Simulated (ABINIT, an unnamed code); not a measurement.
# CsH (Pm-3m): elastic constants by linear response, part 3 of 3

Wanted: the second derivatives of the energy of CsH (Pm-3m) by strain, field and displacement.

ABINIT 10.8.3; DFT LDA, scalar-relativistic, plane waves, PseudoDojo norm-conserving pseudopotentials.

So far. Step 5 (Zone-centre response): The acoustic modes at Γ come out as far as 0.1 cm⁻¹ from zero, where they should vanish, a small numerical error; the Born charges miss their sum rule by 4.1e-5 e, which is good. Step 6 (Zone-centre analysis): The rule moves no optical mode by more than 0.1 cm⁻¹.

### 8. Finite strains in the unnamed code

Finite strains of the cell give the same constants by another road.

This step: DFT LDA, scalar-relativistic, plane waves, PseudoDojo norm-conserving pseudopotentials (unnamed code).

Input file input.yaml:

```yaml
crystal:
  lattice:
    - [3.6366279289, 0.0, 0.0]
    - [0.0, 3.6366279289, 0.0]
    - [0.0, 0.0, 3.6366279289]
  atoms:
    - { symbol: Cs, position: [0.0, 0.0, 0.0] }
    - { symbol: H, position: [0.5, 0.5, 0.5] }
kpoints:
  mp_grid: { grid: [6, 6, 6] }
hamiltonian:
  xc: lda
  pseudopotentials: { kind: nc, accuracy: standard }
scf:
  occupations: { method: fixed }
output:
  forces: true
  stress: true
  eigenvalues: true
basis:
  ecutwfc: 843.553
elastic:
  mode: relaxed_ion
```

The run is started by

```sh
> dft run input.yaml --threads 2 --pin off --max-ram 4096MiB --backend cpu --events-out ev --progress --plain --runs-dir out
```

What it wrote:

```text
Warning: basis.ecutwfc = 843.553 eV is below the records' recommended 1006.821291 eV, and the density's cutoff is lower with it unless basis.ecutrho_ratio is high enough to keep the records' density cutoff: compare with a run at a higher cutoff
Engine: dft, aarch64-unknown-linux-gnu
Pseudopotentials: kind: nc
Pseudopotential: Cs, nc, valence charge 9, recommended cutoff 653.07327 eV (normal), Cs.nc.paw (PseudoDojo's, or run here from an input of PseudoDojo's; its table is named by hamiltonian.pseudopotentials.accuracy)
Pseudopotential: H, nc, valence charge 1, recommended cutoff 1006.821291 eV (normal), H.nc.paw (PseudoDojo's, or run here from an input of PseudoDojo's; its table is named by hamiltonian.pseudopotentials.accuracy)
Functional definition: SPW92
  exchange = slater_x
  correlation = pw_c
Crystal: 2 atoms, lattice volume = 48.095 Å³
Basis set: ecut = 843.553 eV, 2721 PW (Γ)
Bands: 9, of which v1, the nominal top of the filled ones, is band 5 counted from 1 (4 counted from 0)
Symmetry: 48 space group operations
Space group: Pm-3m (ITA 221), of the structure as read, at distance tolerance 3.6e-5 Å
k-points: 20 of 216
Non-local potential: Cs, projectors of the file, l = 0: 2, l = 1: 2, l = 2: 2, l = 3: 2
Non-local potential: H, projectors of the file, l = 0: 2, l = 1: 1
Initial density: superposition of atomic densities (chi_scale 0.1, normalization cell, long waves kept (reshape's long-wave potential 0.00 eV rms))
Initial wavefunctions: pseudopotential atomic-orbital guess
Functional: x = slater, c = lda
SCF iter   1: F=—  HF=-654.354103 eV  |F-HF|=—  |Δ(HF+E_count)|=         —  Δρ=3.91e-2  dr2=1.21e0  ethr=3.10e-3  ⟨swp⟩=5.3  Hψ=1213  notcnv=0  defer=34
preconditioner: auto → none  [insulator: Δε(μ)=3.588 eV  Ē_g=11.808 eV  n_scr=6 (ndim 8)  ℏωp=15.1 eV  f_vac=0.000  ε∞_Penn≈2.6]
SCF iter   2: F=—  HF=-653.875694 eV  |F-HF|=—  |Δ(HF+E_count)|=   4.78e-1  Δρ=5.07e-3  dr2=1.79e-2  ethr=3.10e-3  ⟨swp⟩=3.0  Hψ=449  notcnv=0  defer=39
SCF iter   3: F=—  HF=-653.873430 eV  |F-HF|=—  |Δ(HF+E_count)|=   2.26e-3  Δρ=2.57e-3  dr2=1.93e-3  ethr=1.79e-4  ⟨swp⟩=2.4  Hψ=414  notcnv=0  defer=39
SCF iter   4: F=—  HF=-653.873944 eV  |F-HF|=—  |Δ(HF+E_count)|=   5.14e-4  Δρ=3.95e-4  dr2=6.47e-5  ethr=1.93e-5  ⟨swp⟩=2.1  Hψ=234  notcnv=0  defer=39
SCF iter   5: F=—  HF=-653.873939 eV  |F-HF|=—  |Δ(HF+E_count)|=   4.74e-6  Δρ=5.30e-5  dr2=1.24e-6  ethr=6.47e-7  ⟨swp⟩=2.4  Hψ=290  notcnv=0  defer=39
SCF iter   6: F=—  HF=-653.873941 eV  |F-HF|=—  |Δ(HF+E_count)|=   1.87e-6  Δρ=5.02e-6  dr2=1.21e-8  ethr=1.24e-8  ⟨swp⟩=2.2  Hψ=283  notcnv=0  defer=38
SCF iter   7: F=—  HF=-653.873941 eV  |F-HF|=—  |Δ(HF+E_count)|=   1.87e-9  Δρ=7.43e-7  dr2=2.46e-10  ethr=1.21e-10  ⟨swp⟩=2.4  Hψ=300  notcnv=0  defer=38
SCF iter   8: F=—  HF=-653.873941 eV  |F-HF|=—  |Δ(HF+E_count)|=  4.06e-11  Δρ=4.95e-8  dr2=6.66e-13  ethr=2.46e-12  ⟨swp⟩=2.1  Hψ=275  notcnv=0  defer=38
SCF iter   9: F=-653.873941 eV  HF=-653.873941 eV  |F-HF|=1.14e-13  |Δ(HF+E_count)|=  2.61e-12  Δρ=1.17e-8  dr2=4.32e-14  ethr=1.00e-12  ⟨swp⟩=12.8  Hψ=1974  notcnv=0
SCF 1 converged in 9 iterations: F = -653.873941 eV  dr2 = 4.32e-14
Crystal: 2 atoms, lattice volume = 47.902 Å³
Basis set: ecut = 843.553 eV, 2673 PW (Γ)
Symmetry: 16 space group operations
k-points: 40 of 216
Initial density: handed on by an earlier stage of this run
Initial wavefunctions: those handed on with the density
iter 1 solved again at ethr=6.49e-7 eV; its pass at ethr=3.10e-3 eV (dr2=6.49e-5 eV) is discarded
[...]
preconditioner: auto → none  [insulator: Δε(μ)=2.414 eV  Ē_g=11.948 eV  n_scr=6 (ndim 8)  ℏωp=15.2 eV  f_vac=0.000  ε∞_Penn≈2.6]
[...]
SCF 2 converged in 7 iterations: F = -653.873802 eV  dr2 = 4.09e-14
Crystal: 2 atoms, lattice volume = 48.287 Å³
[...]
preconditioner: auto → none  [insulator: Δε(μ)=2.402 eV  Ē_g=11.931 eV  n_scr=6 (ndim 8)  ℏωp=15.1 eV  f_vac=0.000  ε∞_Penn≈2.6]
[...]
SCF 3 converged in 5 iterations: F = -653.873815 eV  dr2 = 3.00e-14
Crystal: 2 atoms, lattice volume = 48.191 Å³
[...]
preconditioner: auto → none  [insulator: Δε(μ)=2.411 eV  Ē_g=11.936 eV  n_scr=6 (ndim 8)  ℏωp=15.1 eV  f_vac=0.000  ε∞_Penn≈2.6]
[...]
SCF 4 converged in 3 iterations: F = -653.873908 eV  dr2 = 6.92e-14
Crystal: 2 atoms, lattice volume = 47.998 Å³
Basis set: ecut = 843.553 eV, 2681 PW (Γ)
[...]
preconditioner: auto → none  [insulator: Δε(μ)=2.414 eV  Ē_g=11.946 eV  n_scr=6 (ndim 8)  ℏωp=15.2 eV  f_vac=0.000  ε∞_Penn≈2.6]
[...]
SCF 5 converged in 4 iterations: F = -653.873900 eV  dr2 = 6.91e-16
Crystal: 2 atoms, lattice volume = 48.094 Å³
Basis set: ecut = 843.553 eV, 2701 PW (Γ)
Symmetry: 8 space group operations
k-points: 52 of 216
[...]
preconditioner: auto → none  [insulator: Δε(μ)=2.406 eV  Ē_g=11.940 eV  n_scr=6 (ndim 8)  ℏωp=15.1 eV  f_vac=0.000  ε∞_Penn≈2.6]
[...]
SCF 6 converged in 6 iterations: F = -653.873909 eV  dr2 = 3.12e-14
[...]
SCF iter   4: F=—  HF=-653.873909 eV  |F-HF|=—  |Δ(HF+E_count)|=  4.18e-11  Δρ=6.51e-8  dr2=1.39e-13  ethr=5.13e-14 (applied; sched 1.00e-12)  ⟨swp⟩=1.7  Hψ=517  notcnv=0  defer=58
SCF iter   5: F=-653.873909 eV  HF=-653.873909 eV  |F-HF|=1.14e-13  |Δ(HF+E_count)|=  1.02e-12  Δρ=1.82e-9  dr2=8.49e-16  ethr=1.00e-12  ⟨swp⟩=5.0  Hψ=1682  notcnv=0
SCF 7 converged in 5 iterations: F = -653.873909 eV  dr2 = 8.49e-16
SCF iter   1: F=—  HF=-653.873928 eV  |F-HF|=—  |Δ(HF+E_count)|=         —  Δρ=7.31e-7  dr2=1.64e-11  ethr=1.00e-12  ⟨swp⟩=7.7  Hψ=3417  notcnv=0  defer=86
preconditioner: auto → none  [insulator: Δε(μ)=2.413 eV  Ē_g=11.941 eV  n_scr=6 (ndim 8)  ℏωp=15.1 eV  f_vac=0.000  ε∞_Penn≈2.6]
SCF iter   2: F=—  HF=-653.873928 eV  |F-HF|=—  |Δ(HF+E_count)|=  1.00e-10  Δρ=3.61e-7  dr2=2.87e-12  ethr=1.64e-13 (applied; sched 1.00e-12)  ⟨swp⟩=1.2  Hψ=910  notcnv=0  defer=86
SCF iter   3: F=—  HF=-653.873928 eV  |F-HF|=—  |Δ(HF+E_count)|=  3.38e-11  Δρ=6.25e-8  dr2=1.40e-13  ethr=2.87e-14 (applied; sched 1.00e-12)  ⟨swp⟩=1.8  Hψ=540  notcnv=0  defer=86
SCF iter   4: F=-653.873928 eV  HF=-653.873928 eV  |F-HF|=2.27e-13  |Δ(HF+E_count)|=  6.82e-13  Δρ=1.30e-9  dr2=4.20e-16  ethr=1.00e-12  ⟨swp⟩=5.0  Hψ=1576  notcnv=0
SCF 8 converged in 4 iterations: F = -653.873928 eV  dr2 = 4.20e-16
SCF iter   1: F=—  HF=-653.873928 eV  |F-HF|=—  |Δ(HF+E_count)|=         —  Δρ=7.30e-7  dr2=1.63e-11  ethr=1.00e-12  ⟨swp⟩=7.7  Hψ=3544  notcnv=0  defer=87
preconditioner: auto → none  [insulator: Δε(μ)=2.413 eV  Ē_g=11.940 eV  n_scr=6 (ndim 8)  ℏωp=15.1 eV  f_vac=0.000  ε∞_Penn≈2.6]
SCF iter   2: F=—  HF=-653.873928 eV  |F-HF|=—  |Δ(HF+E_count)|=  1.01e-10  Δρ=3.61e-7  dr2=2.89e-12  ethr=1.63e-13 (applied; sched 1.00e-12)  ⟨swp⟩=1.3  Hψ=924  notcnv=0  defer=87
SCF iter   3: F=—  HF=-653.873928 eV  |F-HF|=—  |Δ(HF+E_count)|=  3.33e-11  Δρ=6.01e-8  dr2=1.32e-13  ethr=2.89e-14 (applied; sched 1.00e-12)  ⟨swp⟩=2.0  Hψ=557  notcnv=0  defer=87
SCF iter   4: F=-653.873928 eV  HF=-653.873928 eV  |F-HF|=2.27e-13  |Δ(HF+E_count)|=  1.02e-12  Δρ=1.51e-9  dr2=4.36e-16  ethr=1.00e-12  ⟨swp⟩=5.0  Hψ=1601  notcnv=0
SCF 9 converged in 4 iterations: F = -653.873928 eV  dr2 = 4.36e-16
SCF converged after 9 iterations
Free energy (F): -653.873941 eV
Harris-Foulkes:  -653.873941 eV  (|F-HF|=1.14e-13)
Internal energy: -653.873941 eV  (E = F + TS)
E sigma→0 (E₀):  -653.873941 eV
Fermi energy:    5.380843 eV
--- Per-component energies (eV) ---
  E_band       = -40.667826
  E_kinetic    = 155.302566
  E_local      = -280.031280  (includes V_loc(G=0)·N_el)
  E_nonlocal   = 89.897014
  E_hartree    = 66.845990
  E_xc         = -196.691214
  E_vxc        = -139.528105  (∫ρ·V_xc dr)
  E_ewald      = -489.197017
  E_smearing   = -0.000000  (= −TS)
  E_closure    = -0.000000  (closes the sum)
  Σ components = -653.873941   (vs F -653.873941, Δ=0.00e0)
--- Forces (eV/Å), atoms counted from 1 ---
  atom   1  Cs     0.00000000    -0.00000000     0.00000000
  atom   2  H      0.00000000    -0.00000000    -0.00000000
  max |Σ_I F_I| component: 1.27e-30 eV/Å
--- Stress (GPa, compression-positive) ---
        0.003146       0.000000       0.000000
        0.000000       0.003146       0.000000
        0.000000       0.000000       0.003146
  P = ⅓ Tr σ = 0.0031 GPa (0.031 kbar)
--- Band table (eV; the first three rows and the last of 20) ---
  k-point 0: bands = ["-16.4491", "-2.1165", "-2.1165", "-2.1165", "3.2239", "8.5267", "8.5267", "13.6546", "15.7797"]
  k-point 1: bands = ["-16.3878", "-2.7883", "-2.0595", "-2.0595", "3.7447", "8.7121", "9.1867", "12.6985", "13.7615"]
  k-point 2: bands = ["-16.2600", "-3.8459", "-1.9417", "-1.9417", "4.7182", "8.8857", "9.1618", "12.2533", "12.2533"]
  k-point 19: bands = ["-15.7206", "-3.4795", "-3.4795", "-3.4795", "5.3808", "7.8007", "7.8007", "7.8007", "17.4359"]
--- Elastic constants: 2 strain directions × 4 members + reference (group order 48) ---
  dense FFT box of the reference and of every strained cell: 36×36×36
  strains applied: 11, 23; error gains: componentwise 1.00 (the most a stress slope's error grows in a printed constant), spectral 1.73 (1 for all six strains in a standard setting)
  C = ∂σ_k/∂η_j (tension-positive GPa; Voigt order 11 22 33 23 13 12):
        51.932      2.328      2.328     -0.000     -0.000     -0.000
         2.328     51.932      2.328     -0.000     -0.000     -0.000
         2.328      2.328     51.932     -0.000     -0.000     -0.000
        -0.000     -0.000      0.000     10.289      0.000      0.000
         0.000      0.000     -0.000      0.000     10.289      0.000
        -0.000      0.000      0.000      0.000      0.000     10.289
  reference stress σ⁰ (GPa):     -0.003     -0.003     -0.003     -0.000     -0.000     -0.000
  C* (energy form; C + prestress term) asymmetry max|C*_kj − C*_jk| = 4.441e-15 GPa — a small one proves nothing (zero by symmetry where the batch's group is 432, −43m or m−3m); a large one is finite-difference/SCF noise where every solve meets its electron count
  moduli (Voigt/Reuss/Hill, GPa): K = 18.86/18.86/18.86   G = 16.09/13.43/14.76   E = 35.13   ν = 0.190
  mechanically stable: yes (min eigenvalue of sym C = 10.29 GPa)
  strain η (Voigt 11):  stress-route row diagonal C_11 = 51.93 GPa, energy-path curvature d²(F+E_count+ΔE)/dδ²/Ω₀ = 51.95 GPa
    cells at ±δ against ±2δ: C11 51.94 and 51.96 GPa, apart by 0.04 % of the column's largest entry
         δ    σ_11 (GPa)             F (eV)   n_scf  n_hpsi   n_pw
    -4.000e-3      -0.2142        -653.8738022       7    7766   2680   relax 0 steps, max|allowed force component| 3.82e-30 eV/Å
    -2.000e-3      -0.1079        -653.8738999       4    6098   2688   relax 0 steps, max|allowed force component| 9.37e-31 eV/Å
     2.000e-3       0.0999        -653.8739085       3    5994   2721   relax 0 steps, max|allowed force component| 1.60e-31 eV/Å
     4.000e-3       0.2014        -653.8738154       5    6654   2721   relax 0 steps, max|allowed force component| 1.11e-31 eV/Å
  strain η (Voigt 23):  stress-route row diagonal C_44 = 10.29 GPa, energy-path curvature d²(F+E_count+ΔE)/dδ²/Ω₀ = 10.28 GPa
    cells at ±δ against ±2δ: C44 10.29 and 10.29 GPa, apart by 0.00 % of the column's largest entry
         δ    σ_23 (GPa)             F (eV)   n_scf  n_hpsi   n_pw
    -4.000e-3      -0.0412        -653.8739089       6    9641   2701   relax 0 steps, max|allowed force component| 2.40e-30 eV/Å
    -2.000e-3      -0.0206        -653.8739279       4    7960   2721   relax 0 steps, max|allowed force component| 9.86e-31 eV/Å
     2.000e-3       0.0206        -653.8739279       4    7783   2721   relax 0 steps, max|allowed force component| 9.86e-31 eV/Å
     4.000e-3       0.0412        -653.8739089       5    8214   2701   relax 0 steps, max|allowed force component| 4.66e-30 eV/Å
```

Run time: 18 s. Hardware: 2 threads of Arm Neoverse V2, shared host; peak memory 0.32 GiB; 23 s of CPU time.

Numbers from this step:

```
pressure : 0.003146 GPa
```

The Voigt bulk modulus by finite strains is 18.86 GPa.

### 9. The two compared

The two runs side by side. Further quantities:

| quantity | ABINIT | unnamed code |
| --- | --- | --- |
| C11 (GPa) | 51.9 | 51.93 |
| C12 (GPa) | 2.38 | 2.33 |
| C13 (GPa) | 2.38 | 2.33 |
| C22 (GPa) | 51.9 | 51.93 |
| C23 (GPa) | 2.38 | 2.33 |
| C33 (GPa) | 51.9 | 51.93 |
| C44 (GPa) | 10.33 | 10.29 |
| C55 (GPa) | 10.33 | 10.29 |
| C66 (GPa) | 10.33 | 10.29 |

### 10. Summary of results

| Property | Result |
| --- | --- |
| space group after relaxation | Pm-3m |
| volume per atom | 24.0 Å³ |
| highest optical zone-centre mode (no LO-TO term) | 417.4 cm⁻¹ |
| highest mode moved by the LO-TO term | 709.0 cm⁻¹ |
| mean high-frequency dielectric constant | 4.20 |
| largest Born charge in size (third of the trace) | 1.16 e |
| mean static dielectric constant | 12.1 |
| C11, C33, C44, C12 (relaxed ions) | 51.9, 51.9, 10.33, 2.38 GPa |
| imaginary optical modes at the zone centre (no q mesh in this session) | none |

What this shows: CsH (Pm-3m) has a bulk modulus of 18.89 GPa (Voigt mean, relaxed ions). With an inversion centre the piezoelectric tensor vanishes by symmetry. At the LDA level the optical modes of CsH (Pm-3m) at the zone centre (no LO-TO term) lie at 417 cm⁻¹. Along the directions run, the highest mode that the macroscopic field moves lies at 709 cm⁻¹. Lattice motion raises the mean dielectric constant from 4.201 to 12.12. Clamped and relaxed constants agree within 0.5 GPa. Strain response and finite strains agree within 0.1 % of the largest constant. The Lyddane-Sachs-Teller relation holds: (ωLO/ωTO)² is 2.89 and ε₀/ε∞ is 2.89. These are harmonic frequencies at zero temperature: anharmonic shifts and linewidths and thermal expansion are left out. Spin-orbit coupling is left out, which can matter for the heavy elements here. The unnamed code warns that the cutoff lies 16 % under the one recommended for these files. The structure comes from a database by way of an earlier relaxation and need not be the phase that is stable at ambient conditions.

[Host names and launcher messages were left out of these logs when they were recorded.]

[Logs are printed without paths, hosts, clocks, repeated set-up lines and the standing remarks that a program may print on its own settings, such as how far it seeks lower states.]

[Hosts, paths, dates, database ids (printed as entryN), source tags and the programs' standing remarks are cut or masked in the printed files.]
